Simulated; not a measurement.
## Glassy Na2MgSi3O8 (126 atoms): a reference run and its variants

Density of this cell: 2.60 g/cm³. The cell holds 126 atoms: 9 Mg, 18 Na, 72 O and 27 Si. Its edges and angles: a = 11.759 Å, b = 11.759 Å, c = 11.759 Å, α = 90.0°, β = 90.0°, γ = 90.0°. 126 atoms (9 Mg, 18 Na, 72 O, 27 Si) placed at random at 2.58 g/cm³, melted at 4500 K for 20 ps at fixed volume with the Morse and Coulomb pair potential with partial charges (Pedone, Malavasi, Menziani, Cormack and Segre, J. Phys. Chem. B 110, 11780 (2006)). Quenched from 4500 K to 300 K at 20 K/ps and fixed volume, held 20 ps at zero pressure.

Geometry: as in the input.

Reference run: Kohn-Sham DFT, PBE, PAW (set soft_2), plane waves, cutoff 420 eV, Γ point, fixed occupations.

```
r.m.s. force component                           : 1.416 eV/Å
pressure                                         : 5.709 GPa
gap (highest filled to lowest empty level) : 2.219 eV
SCF cycles                                       : 10
time                                             : 31 s on 4 threads of Intel Xeon Platinum 8488C (Sapphire Rapids), shared host
```

Q: Estimate how much each variant changes the results, and its time and memory.
- cutoff 350 eV
- support functions low
- functional r2SCAN (500 eV)
- functional BLYP
- k-mesh 2×2×2
- spin polarised

Each row is set against the plane-wave reference (Kohn-Sham DFT, PBE, PAW (set soft_2), plane waves; r.m.s. force component 1.42 eV/Å). Energies are set beside the reference only for runs with its functional, potentials and electron count. The program adds a Pulay correction for the finite basis to its stress, so pressure follows the cutoff otherwise than in a code without one. Times are for 4 threads of Intel Xeon Platinum 8488C (Sapphire Rapids), shared host. The reference's time includes ELF and grids, which some other runs skip.

```csv
run,"Δ force, r.m.s. (meV/Å)",share of r.m.s. force (%),Δ energy (meV/atom),Δ pressure (GPa),Δ gap (eV),cycles,time,host memory (GiB)
reference,-,-,-,-,-,10,31 s,2.5
cutoff 350 eV,6.84,0.483,51.3,-0.0734,-0.0062,10,22 s,2.0
support functions low,0.616,0.0435,-4.35,0.0033,3.0e-4,13,3.3 min,4.7
functional r2SCAN (500 eV),136,9.58,-,-4.46,0.507,10,65 s,5
functional BLYP,26.7,1.89,-,1.25,0.0867,10,30 s,2.5
k-mesh 2×2×2,1.81,0.128,-0.398,0.0027,0.0049,10,3.8 min,6.4
spin polarised §,0.016,0.0011,0,0,0,13,29 s,2.8
```

§ No starting moments were typed, so this run doesn't test for magnetism.

Among the changes of functional, dispersion, potentials or spin set against this reference that can be judged, functional r2SCAN (500 eV) moves the forces most, by 136 meV/Å r.m.s. (9.6 %). Left aside here: spin polarised (0.016 meV/Å). Among numerical settings the force difference runs from 0.62 meV/Å (support functions low) to 6.8 meV/Å (cutoff 350 eV). At 126 atoms the run with support functions low takes roughly 6.5 times the time of plane waves (whose run also made extra analyses, so the like-for-like ratio is larger), in 13 SCF cycles against 10. Differences between support functions and plane waves include what basis error the plane-wave run still has. 

[Logs are printed without paths, hosts, clocks, repeated set-up lines and the standing remarks that a program may print on its own settings, such as how far it seeks lower states.]

[Hosts, paths, dates, database ids (printed as entryN), source tags and the programs' standing remarks are cut or masked in the printed files.]
